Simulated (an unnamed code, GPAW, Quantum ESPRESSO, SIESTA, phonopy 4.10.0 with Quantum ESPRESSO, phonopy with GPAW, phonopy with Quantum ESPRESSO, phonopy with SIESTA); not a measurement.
**WS2 (Tungstenite): zone-centre modes from displaced atoms**

Wanted: relaxed cell and Γ modes of WS2 (Tungstenite), from more than one program.

Method: DFT LDA, plane waves, GBRV ultrasoft pseudopotentials (first level), in Quantum ESPRESSO 7.5.

**1. Set-up**

It takes space group P6_3/mmc (No. 194, hexagonal). Conventional cell: a = 3.153 Å, b = 3.153 Å, c = 12.323 Å, α = 90.00°, β = 90.00°, γ = 120.00°. Nearest to W lie 6 S at 2.40 Å. Nearest to S lie 3 W at 2.40 Å. Farther neighbours and most contacts between anions are not listed.

**2. A first look**

A cheap run with smearing and empty bands tells whether the crystal has a gap, which sets the smearing width and the k meshes later on.

This step: DFT LDA, scalar-relativistic, plane waves, PAW; PAW set soft_1 (unnamed code).

input.yaml reads:

```yaml
crystal:
  lattice:
    - [3.1532, 0.0, 0.0]
    - [-1.5766, 2.7307513032, 0.0]
    - [0.0, 0.0, 12.323]
  atoms:
    - { symbol: W, position: [0.3333333333, 0.6666666667, 0.25] }
    - { symbol: W, position: [0.6666666667, 0.3333333333, 0.75] }
    - { symbol: S, position: [0.3333333333, 0.6666666667, 0.6225] }
    - { symbol: S, position: [0.6666666667, 0.3333333333, 0.1225] }
    - { symbol: S, position: [0.3333333333, 0.6666666667, 0.8775] }
    - { symbol: S, position: [0.6666666667, 0.3333333333, 0.3775] }
kpoints:
  mp_grid: { grid: [6, 6, 2] }
hamiltonian:
  xc: lda
  pseudopotentials: { kind: paw, paw: { folder: soft_1 }, xc_functional: pbe }
scf:
  occupations: { method: gaussian, width: 0.1 }
output:
  forces: true
  stress: true
  eigenvalues: true
```

Launch:

```
> dft run input.yaml --threads 4 --pin off --max-ram 9216MiB --backend cpu --events-out ev --progress --plain --runs-dir out
```

Numbers of over 12 decimals in the logs are rounded to 6 here.

Log:

```text
Engine: dft, aarch64-unknown-linux-gnu
Pseudopotentials: kind: paw
Pseudopotential: W, paw, valence charge 14, recommended cutoff 420 eV (normal), soft_1/W.paw
Pseudopotential: S, paw, valence charge 6, recommended cutoff 420 eV (normal), soft_1/S.paw
Functional definition: SPW92
  exchange = slater_x
  correlation = pw_c
Crystal: 6 atoms, lattice volume = 106.108 Å³
Basis set: ecut = 420 eV, 2057 PW (Γ)
Bands: 32, of which v1, the nominal top of the filled ones, is band 26 counted from 1 (25 counted from 0)
Symmetry: 24 space group operations
Space group: P63/mmc (ITA 194), of the structure as read, at distance tolerance 4.7e-5 Å
k-points: 14 of 72
Non-local potential: W, projectors of the file, l = 0: 3, l = 1: 2, l = 2: 2, l = 3: 1
Non-local potential: S, projectors of the file, l = 0: 2, l = 1: 2, l = 2: 1
PAW form: soft (Blöchl's): semilocal exchange-correlation on the pseudo side does not see the compensation charge
[...]
atom   1  W      0.00000000    -0.00000000     0.00000000
  atom   2  W     -0.00000000     0.00000000    -0.00000000
  atom   3  S     -0.00000000    -0.00000000     0.35127510
  atom   4  S     -0.00000000     0.00000000     0.35127510
  atom   5  S     -0.00000000    -0.00000000    -0.35127510
  atom   6  S      0.00000000     0.00000000    -0.35127510
  max |Σ_I F_I| component: 3.24e-17 eV/Å
--- Stress (GPa, compression-positive) ---
       -3.854018       0.000000      -0.000000
        0.000000      -3.854018       0.000000
       -0.000000       0.000000      -3.931810
  P = ⅓ Tr σ = -3.8799 GPa (-38.799 kbar)
--- Band table (eV; the first three rows and the last of 14) ---
  k-point 0: bands = [... 22 lower, 9.2613, 9.9868, 10.1663, 11.4467, 13.7387, 13.7387, 13.7493, 13.7493, ... 2 higher]
  k-point 1: bands = [... 22 lower, 9.2346, 9.2346, 11.1287, 11.1287, 13.7324, 13.7324, 13.7324, 13.7324, ... 2 higher]
  k-point 2: bands = [... 22 lower, 9.1453, 10.0451, 10.1504, 10.5997, 12.9687, 13.4418, 13.5544, 13.6756, ... 2 higher]
  k-point 13: bands = [... 22 lower, 8.3726, 8.3726, 10.7681, 10.7681, 12.7058, 12.7058, 13.9369, 13.9369, ... 2 higher]
[key lines of the parts left out:]
SCF converged after 9 iterations
Free energy (F): -23745.021292 eV
Fermi energy:    11.888588 eV
```

Wall time 3.9 s (4 threads of Arm Neoverse V1, shared host); peak memory 0.37 GiB; 8.1 s of CPU time.

Worked out from the results:

* pressure: -3.880 GPa
* gap on the k-mesh: 0.9032 eV
* volume per atom: 17.68 Å³

A gap of 0.90 eV opens on this mesh, so the crystal is taken as an insulator; the start stands at -3.9 GPa.

**3. Relaxing the cell, Quantum ESPRESSO LDA**

A level has its own equilibrium cell, which is sought here; levels that aren't relaxed below take the first one's cell. Plane waves with GBRV ultrasoft potentials: the basis doesn't move with the atoms and converges with the cutoff.

This step: DFT LDA, plane waves, GBRV ultrasoft pseudopotentials (Quantum ESPRESSO 7.5).

relax.py reads:

```python
import os
import numpy as np
from ase.io import read, write
from ase.calculators.espresso import Espresso, EspressoProfile
from ase.constraints import FixSymmetry
from ase.optimize import BFGS
from ase.filters import FrechetCellFilter

def calculator(label):
    return Espresso(profile=EspressoProfile(command='mpirun -n 4 pw.x -nk 4', pseudo_dir=os.path.abspath('pseudo')), directory=label,
                    pseudopotentials={'W': 'W.upf', 'S': 'S.upf'}, kpts=(9, 9, 2),
                    input_data=dict(ecutwfc=54.0, ecutrho=324.0, occupations='smearing', smearing='gaussian', degauss=0.002, conv_thr=1e-10,
                                    mixing_beta=0.7, electron_maxstep=200, tprnfor=True, tstress=True, disk_io='none'))

atoms = read('POSCAR')
atoms.set_constraint(FixSymmetry(atoms, symprec=1e-3))
atoms.calc = calculator('relax')
opt = BFGS(FrechetCellFilter(atoms), trajectory='relax.traj')
if not opt.run(fmax=0.002, steps=80):
    raise RuntimeError('relaxation not converged')
print('cell', atoms.cell.cellpar().round(4), 'volume per atom', round(atoms.get_volume() / len(atoms), 4))
```

POSCAR reads:

```
W  S 
 1.0000000000000000
     3.1532000000000000    0.0000000000000000    0.0000000000000000
    -1.5766000000000000    2.7307513031999999    0.0000000000000000
     0.0000000000000000    0.0000000000000000   12.3230000000000004
 W   S  
   2   4
Direct
  0.3333333333000000  0.6666666667000000  0.2500000000000000
  0.6666666667000000  0.3333333333000000  0.7500000000000000
  0.3333333333000000  0.6666666667000000  0.6225000000000001
  0.6666666667000000  0.3333333333000000  0.1225000000000000
  0.3333333333000000  0.6666666667000000  0.8774999999999998
  0.6666666667000000  0.3333333333000000  0.3775000000000000
```

Launch:

```
> python relax.py
```

Log:

```text
[banners, grids, parts of the stress and lines that vanish by symmetry left out]
[clock times left out]
Step          Energy          fmax
BFGS:    0    -5649.586498        0.398953
BFGS:    1    -5649.596451        0.314887
BFGS:    2    -5649.604764        0.138508
BFGS:    3    -5649.605791        0.118171
[...]
BFGS:   12    -5649.612599        0.002614
BFGS:   13    -5649.612606        0.000189
cell [  3.1281   3.1281  12.1386  90.      90.     120.    ] volume per atom 17.1443
```

The steps of the relaxation:

```tsv
step	energy less that of the first step (eV)	largest force (eV/Å)	volume (Å³)
1	0.0000	0.3082	106.11
2	-0.0100	0.1696	105.81
3	-0.0183	0.0934	105.14
4	-0.0193	0.0980	105.01
5	-0.0243	0.0409	103.97
6	-0.0244	0.0154	103.94
7	-0.0245	0.0017	103.93
8	-0.0246	0.0170	103.88
9	-0.0249	0.0423	103.73
10	-0.0254	0.0638	103.41
11	-0.0258	0.0563	103.03
12	-0.0260	0.0237	102.84
13	-0.0261	0.0027	102.85
14	-0.0261	0.0001	102.87
```

```tsv
conventional cell, symmetrised	before	after	change
a (Å)	3.153	3.128	-0.8 %
b (Å)	3.153	3.128	-0.8 %
c (Å)	12.323	12.139	-1.5 %
volume (Å³/atom)	17.68	17.14	-3.1 %
```

The atoms that moved most (Å, as changes of fractional coordinates times the final cell):

```tsv
atom	dx	dy	dz	length
S3	0.000	0.000	-0.016	0.016
S5	0.000	0.000	0.016	0.016
S4	0.000	0.000	-0.016	0.016
S6	0.000	0.000	0.016	0.016
```

The relaxed structure:

```xyz
6
Lattice="3.1281 0.0000 0.0000 -1.5641 2.7090 0.0000 0.0000 0.0000 12.1386" Properties=species:S:1:pos:R:3 pbc="T T T"
W     0.0000    1.8060    3.0347
W     1.5641    0.9030    9.1040
S     0.0000    1.8060    7.5400
S     1.5641    0.9030    1.4707
S     0.0000    1.8060   10.6679
S     1.5641    0.9030    4.5986
```

Numbers from this step:

| Quantity | Value |
| --- | --- |
| volume per atom | 17.14 Å³ |

The cutoff is raised for this step, since the stress converges more slowly than the forces and a low one would shrink the cell.

**4. Forces on displaced atoms, Quantum ESPRESSO LDA (own cell)**

At the zone centre all cells move alike, so single atoms of the unit cell are moved, by 0.02 Å along the few directions that symmetry leaves unlike.

forces.py reads:

```python
import os
import numpy as np
from ase.io import read, write
from ase.calculators.espresso import Espresso, EspressoProfile
from glob import glob

def calculator(label):
    return Espresso(profile=EspressoProfile(command='mpirun -n 4 pw.x -nk 4', pseudo_dir=os.path.abspath('pseudo')), directory=label,
                    pseudopotentials={'W': 'W.upf', 'S': 'S.upf'}, kpts=(9, 9, 2),
                    input_data=dict(ecutwfc=40.0, ecutrho=240.0, occupations='smearing', smearing='gaussian', degauss=0.002, conv_thr=1e-10,
                                    mixing_beta=0.7, electron_maxstep=200, tprnfor=True, tstress=False, disk_io='none'))

forces = []
for name in sorted(glob('POSCAR-*')):
    atoms = read(name, format='vasp')
    atoms.calc = calculator(name.replace('POSCAR', 'disp'))
    forces.append(atoms.get_forces())
    print(name, 'energy', round(atoms.get_potential_energy(), 6), 'eV  largest force', round(float(abs(forces[-1]).max()), 5), 'eV/A', flush=True)
np.save('forces.npy', np.array(forces))
```

POSCAR reads:

```
W  S 
 1.0000000000000000
     3.1281349558516216    0.0000000000000000    0.0000000000000000
    -1.5640674779258112    2.7090443382336176    0.0000000000000000
     0.0000000000000000    0.0000000000000000   12.1386189999999967
 W   S  
   2   4
Direct
  0.3333333333333332  0.6666666666666665  0.2500000000000000
  0.6666666666666665  0.3333333333333333  0.7499999999999999
  0.3333333333333332  0.6666666666666665  0.6211588000000000
  0.6666666666666665  0.3333333333333333  0.1211588000000000
  0.3333333333333332  0.6666666666666665  0.8788412000000000
  0.6666666666666665  0.3333333333333333  0.3788411999999999
```

displace.py reads:

```python
import phonopy
from phonopy.interface.calculator import read_crystal_structure, write_supercells_with_displacements

cell, info = read_crystal_structure('POSCAR', interface_mode='vasp')
ph = phonopy.Phonopy(cell, supercell_matrix=[1, 1, 1], primitive_matrix='P')
ph.generate_displacements(distance=0.02)
write_supercells_with_displacements('vasp', ph.supercell, ph.supercells_with_displacements)
ph.save('phonopy_disp.yaml')
print(len(ph.supercells_with_displacements), 'displaced supercells of', len(ph.supercell), 'atoms')
```

Launch:

```
> python displace.py
> python forces.py
```

Log:

```text
POSCAR-001 energy -5649.448702 eV  largest force 0.65444 eV/A
POSCAR-002 energy -5649.451533 eV  largest force 0.37718 eV/A
POSCAR-003 energy -5649.451714 eV  largest force 0.35778 eV/A
```

The largest force components lie between 0.36 and 0.65 eV/Å. The forces are taken at 40 Ry, well under the cutoff of the relaxation, so they carry a larger basis error.

**5. Force constants by phonopy, Quantum ESPRESSO LDA (own cell)**

Forces over shifts give the constants, symmetry fills in the rest, and the drift of the forces is removed so that the acoustic modes vanish at Γ.

phonons.py reads:

```python
import numpy as np
import phonopy

ph = phonopy.load('phonopy_disp.yaml', produce_fc=False, is_nac=False)
f = np.load('forces.npy')
ph.forces = f - f.mean(axis=1, keepdims=True)
ph.produce_force_constants()
ph.symmetrize_force_constants()
ph.run_qpoints([[0, 0, 0]])
print('THz', np.round(ph.qpoints.frequencies[0], 3))
ph.set_irreps([0, 0, 0], degeneracy_tolerance=0.05)
ph.show_irreps()
```

Launch:

```
> python phonons.py
```

Log:

```text
THz [-0.     0.     0.     0.86   0.86   1.347  8.921  8.921  8.996  8.996
 10.739 10.739 10.74  10.74  12.56  12.684 13.132 13.245]

-------------------------------
  Irreducible representations
-------------------------------
q-point: [0. 0. 0.]
Point group: 6/mmm
Point group at q-point: 6/mmm

Original rotation matrices:

     1         2         3         4         5         6
 --------  --------  --------  --------  --------  --------
  1  0  0  -1  0  0   1 -1  0  -1  1  0   0 -1  0   0  1  0
  0  1  0   0 -1  0   1  0  0  -1  0  0   1 -1  0  -1  1  0
  0  0  1   0  0 -1   0  0  1   0  0 -1   0  0  1   0  0 -1

     7         8         9        10        11        12
 --------  --------  --------  --------  --------  --------
 -1  0  0   1  0  0  -1  1  0   1 -1  0   0  1  0   0 -1  0
  0 -1  0   0  1  0  -1  0  0   1  0  0  -1  1  0   1 -1  0
  0  0  1   0  0 -1   0  0  1   0  0 -1   0  0  1   0  0 -1

    13        14        15        16        17        18
 --------  --------  --------  --------  --------  --------
  0 -1  0   0  1  0  -1  0  0   1  0  0  -1  1  0   1 -1  0
 -1  0  0   1  0  0  -1  1  0   1 -1  0   0  1  0   0 -1  0
  0  0 -1   0  0  1   0  0 -1   0  0  1   0  0 -1   0  0  1

    19        20        21        22        23        24
 --------  --------  --------  --------  --------  --------
  0  1  0   0 -1  0   1  0  0  -1  0  0   1 -1  0  -1  1  0
  1  0  0  -1  0  0   1 -1  0  -1  1  0   0 -1  0   0  1  0
  0  0 -1   0  0  1   0  0 -1   0  0  1   0  0 -1   0  0  1

Transformation matrix:

 1.000 -0.000  0.000
 0.000  1.000  0.000
 0.000  0.000  1.000

Rotation matrices after transformation matrix:

     E         i        C6        S3        C3        S6
 --------  --------  --------  --------  --------  --------
  1  0  0  -1  0  0   1 -1  0  -1  1  0   0 -1  0   0  1  0
  0  1  0   0 -1  0   1  0  0  -1  0  0   1 -1  0  -1  1  0
  0  0  1   0  0 -1   0  0  1   0  0 -1   0  0  1   0  0 -1

    C2        sgh       C3        S6        C6        S3
 --------  --------  --------  --------  --------  --------
 -1  0  0   1  0  0  -1  1  0   1 -1  0   0  1  0   0 -1  0
  0 -1  0   0  1  0  -1  0  0   1  0  0  -1  1  0   1 -1  0
  0  0  1   0  0 -1   0  0  1   0  0 -1   0  0  1   0  0 -1

   C2''       sgv       C2'       sgd      C2''       sgv
 --------  --------  --------  --------  --------  --------
  0 -1  0   0  1  0  -1  0  0   1  0  0  -1  1  0   1 -1  0
 -1  0  0   1  0  0  -1  1  0   1 -1  0   0  1  0   0 -1  0
  0  0 -1   0  0  1   0  0 -1   0  0  1   0  0 -1   0  0  1

    C2'       sgd      C2''       sgv       C2'       sgd
 --------  --------  --------  --------  --------  --------
  0  1  0   0 -1  0   1  0  0  -1  0  0   1 -1  0  -1  1  0
  1  0  0  -1  0  0   1 -1  0  -1  1  0   0 -1  0   0  1  0
  0  0 -1   0  0  1   0  0 -1   0  0  1   0  0 -1   0  0  1

Character table:

  1 (  -0.000): Not found. Try adjusting tolerance value in IRREPS.
    ( 3,   0.0) ( 3, 180.0) ( 2,   0.0) ( 2, 180.0) ( 0,   0.0) ( 0,   0.0)
    ( 1, 180.0) ( 1,   0.0) ( 0,   0.0) ( 0,   0.0) ( 2,   0.0) ( 2, 180.0)
    ( 1, 180.0) ( 1,   0.0) ( 1, 180.0) ( 1,   0.0) ( 1, 180.0) ( 1,   0.0)
    ( 1, 180.0) ( 1,   0.0) ( 1, 180.0) ( 1,   0.0) ( 1, 180.0) ( 1,   0.0)

  4 (   0.860): E2g
    ( 2,   0.0) ( 2,   0.0) ( 1, 180.0) ( 1, 180.0) ( 1, 180.0) ( 1, 180.0)
    ( 2,   0.0) ( 2,   0.0) ( 1, 180.0) ( 1, 180.0) ( 1, 180.0) ( 1, 180.0)
    ( 0,   0.0) ( 0,   0.0) ( 0,   0.0) ( 0,   0.0) ( 0,   0.0) ( 0,   0.0)
    ( 0,   0.0) ( 0,   0.0) ( 0,   0.0) ( 0,   0.0) ( 0,   0.0) ( 0,   0.0)

  6 (   1.347): B1g
    ( 1,   0.0) ( 1,   0.0) ( 1, 180.0) ( 1, 180.0) ( 1,   0.0) ( 1,   0.0)
    ( 1, 180.0) ( 1, 180.0) ( 1,   0.0) ( 1,   0.0) ( 1, 180.0) ( 1, 180.0)
    ( 1, 180.0) ( 1, 180.0) ( 1,   0.0) ( 1,   0.0) ( 1, 180.0) ( 1, 180.0)
    ( 1,   0.0) ( 1,   0.0) ( 1, 180.0) ( 1, 180.0) ( 1,   0.0) ( 1,   0.0)

  7 (   8.921): E2u
    ( 2,   0.0) ( 2, 180.0) ( 1, 180.0) ( 1,   0.0) ( 1, 180.0) ( 1,   0.0)
    ( 2,   0.0) ( 2, 180.0) ( 1, 180.0) ( 1,   0.0) ( 1, 180.0) ( 1,   0.0)
    ( 0,   0.0) ( 0,   0.0) ( 0,   0.0) ( 0,   0.0) ( 0,   0.0) ( 0,   0.0)
    ( 0,   0.0) ( 0,   0.0) ( 0,   0.0) ( 0,   0.0) ( 0,   0.0) ( 0,   0.0)

  9 (   8.996): E1g
[...]
11 (  10.739): Not found. Try adjusting tolerance value in IRREPS.
[...]
15 (  12.560): B2u
[...]
16 (  12.684): A1g
[...]
17 (  13.132): A2u
    ( 1,   0.0) ( 1, 180.0) ( 1,   0.0) ( 1, 180.0) ( 1,   0.0) ( 1, 180.0)
    ( 1,   0.0) ( 1, 180.0) ( 1,   0.0) ( 1, 180.0) ( 1,   0.0) ( 1, 180.0)
    ( 1, 180.0) ( 1,   0.0) ( 1, 180.0) ( 1,   0.0) ( 1, 180.0) ( 1,   0.0)
    ( 1, 180.0) ( 1,   0.0) ( 1, 180.0) ( 1,   0.0) ( 1, 180.0) ( 1,   0.0)

 18 (  13.245): B1g
    ( 1,   0.0) ( 1,   0.0) ( 1, 180.0) ( 1, 180.0) ( 1,   0.0) ( 1,   0.0)
    ( 1, 180.0) ( 1, 180.0) ( 1,   0.0) ( 1,   0.0) ( 1, 180.0) ( 1, 180.0)
    ( 1, 180.0) ( 1, 180.0) ( 1,   0.0) ( 1,   0.0) ( 1, 180.0) ( 1, 180.0)
    ( 1,   0.0) ( 1,   0.0) ( 1, 180.0) ( 1, 180.0) ( 1,   0.0) ( 1,   0.0)
```

Worked out from the results:

| Property | Result |
| --- | --- |
| highest optical zone-centre mode (no LO-TO term) | 441.8 cm⁻¹ |
| lowest optical zone-centre mode | 28.67 cm⁻¹ |

No LO-TO term; unit eigenvectors of the mass-weighted matrix. Modes at Γ, with each element's share of the kinetic energy:

```tsv
mode	frequency (cm⁻¹)	W %	S %
1	0.0	74	26
2	0.0	74	26
3	0.0	74	26
4	28.7	74	26
5	28.7	74	26
6	44.9	75	25
7	297.6	0	100
8	297.6	0	100
9	300.1	0	100
10	300.1	0	100
11	358.2	26	74
12	358.2	26	74
13	358.2	26	74
14	358.2	26	74
15	419.0	0	100
16	423.1	0	100
17	438.0	26	74
18	441.8	25	75
```

Displacements in mode 5 (28.7 cm⁻¹), the largest set to 1:
```
W1   1.00 -0.48  0.00
W2  -1.00  0.48  0.00
S3  -0.99  0.47  0.00
S4   0.99 -0.47  0.00
S5  -0.99  0.47  0.00
S6   0.99 -0.47  0.00
```

Displacements in mode 13 (358.2 cm⁻¹), the largest set to 1:
```
W1  -0.35  0.02  0.00
W2  -0.35  0.02  0.00
S3   1.00 -0.07  0.00
S4   1.00 -0.07  0.00
S5   1.00 -0.07  0.00
S6   1.00 -0.07  0.00
```

The lowest optical mode at Γ lies at 29 cm⁻¹.

**6. The level's own cell, GPAW LDA**

A level has its own equilibrium cell, which is sought here; levels that aren't relaxed below take the first one's cell. Plane waves don't move with the atoms and converge with the cutoff; the PAW setups add fixed atomic parts.

This step: DFT LDA, scalar-relativistic, plane waves, GPAW PAW setups (GPAW 26.7.0).

relax.py reads:

```python
import os
import numpy as np
from ase.io import read, write
from gpaw import GPAW, PW, FermiDirac
from ase.constraints import FixSymmetry
from ase.optimize import BFGS
from ase.filters import FrechetCellFilter

def calculator(label):
    return GPAW(mode=PW(650), xc='LDA', kpts={'size': (9, 9, 2), 'gamma': True}, occupations=FermiDirac(0.01),
                convergence={'forces': 1e-4, 'density': 1e-7}, maxiter=200, txt=label + '.txt')

atoms = read('POSCAR')
atoms.set_constraint(FixSymmetry(atoms, symprec=1e-3))
atoms.calc = calculator('relax')
opt = BFGS(FrechetCellFilter(atoms), trajectory='relax.traj')
if not opt.run(fmax=0.002, steps=80):
    raise RuntimeError('relaxation not converged')
print('cell', atoms.cell.cellpar().round(4), 'volume per atom', round(atoms.get_volume() / len(atoms), 4))
```

POSCAR is that of step 4.

Launch:

```
> mpirun -n 4 gpaw python relax.py
```

Log:

```text
[clock times left out]
Step          Energy          fmax
BFGS:    0      -49.948873        0.107826
BFGS:    1      -49.949671        0.063054
BFGS:    2      -49.950119        0.021000
BFGS:    3      -49.950126        0.018940
BFGS:    4      -49.950159        0.003391
BFGS:    5      -49.950159        0.002640
BFGS:    6      -49.950161        0.001585
cell [  3.1242   3.1242  12.1341  90.      90.     120.    ] volume per atom 17.0943
cell [  3.1242   3.1242  12.1341  90.      90.     120.    ] volume per atom 17.0943
cell [  3.1242   3.1242  12.1341  90.      90.     120.    ] volume per atom 17.0943
cell [  3.1242   3.1242  12.1341  90.      90.     120.    ] volume per atom 17.0943
```

Relaxation path:

```tsv
step	energy less that of the first step (eV)	largest force (eV/Å)	volume (Å³)
1	0.0000	0.1078	102.87
2	-0.0008	0.0631	102.80
3	-0.0012	0.0065	102.68
4	-0.0013	0.0067	102.67
5	-0.0013	0.0001	102.56
6	-0.0013	0.0006	102.56
7	-0.0013	0.0016	102.57
```

```tsv
conventional cell, symmetrised	before	after	change
a (Å)	3.128	3.124	-0.1 %
b (Å)	3.128	3.124	-0.1 %
c (Å)	12.139	12.134	-0.0 %
volume (Å³/atom)	17.14	17.09	-0.3 %
```

The relaxed structure:

```
CELL_PARAMETERS angstrom
3.12416 0.00000 0.00000
-1.56208 2.70560 0.00000
0.00000 0.00000 12.13406
ATOMIC_POSITIONS crystal
W 0.33333 0.66667 0.25000
W 0.66667 0.33333 0.75000
S 0.33333 0.66667 0.62141
S 0.66667 0.33333 0.12141
S 0.33333 0.66667 0.87859
S 0.66667 0.33333 0.37859
```

Numbers from this step:

```
volume per atom : 17.09 Å³
```

Its volume is 0.3 % below that of the first level. The cutoff is raised for this step, since the stress converges more slowly than the forces and a low one would shrink the cell.

[end of part 1 of 3]

[Host names and launcher messages were left out of these logs when they were recorded.]

[Logs are printed without paths, hosts, clocks, repeated set-up lines and the standing remarks that a program may print on its own settings, such as how far it seeks lower states.]

[Hosts, paths, dates, database ids (printed as entryN), source tags and the programs' standing remarks are cut or masked in the printed files.]
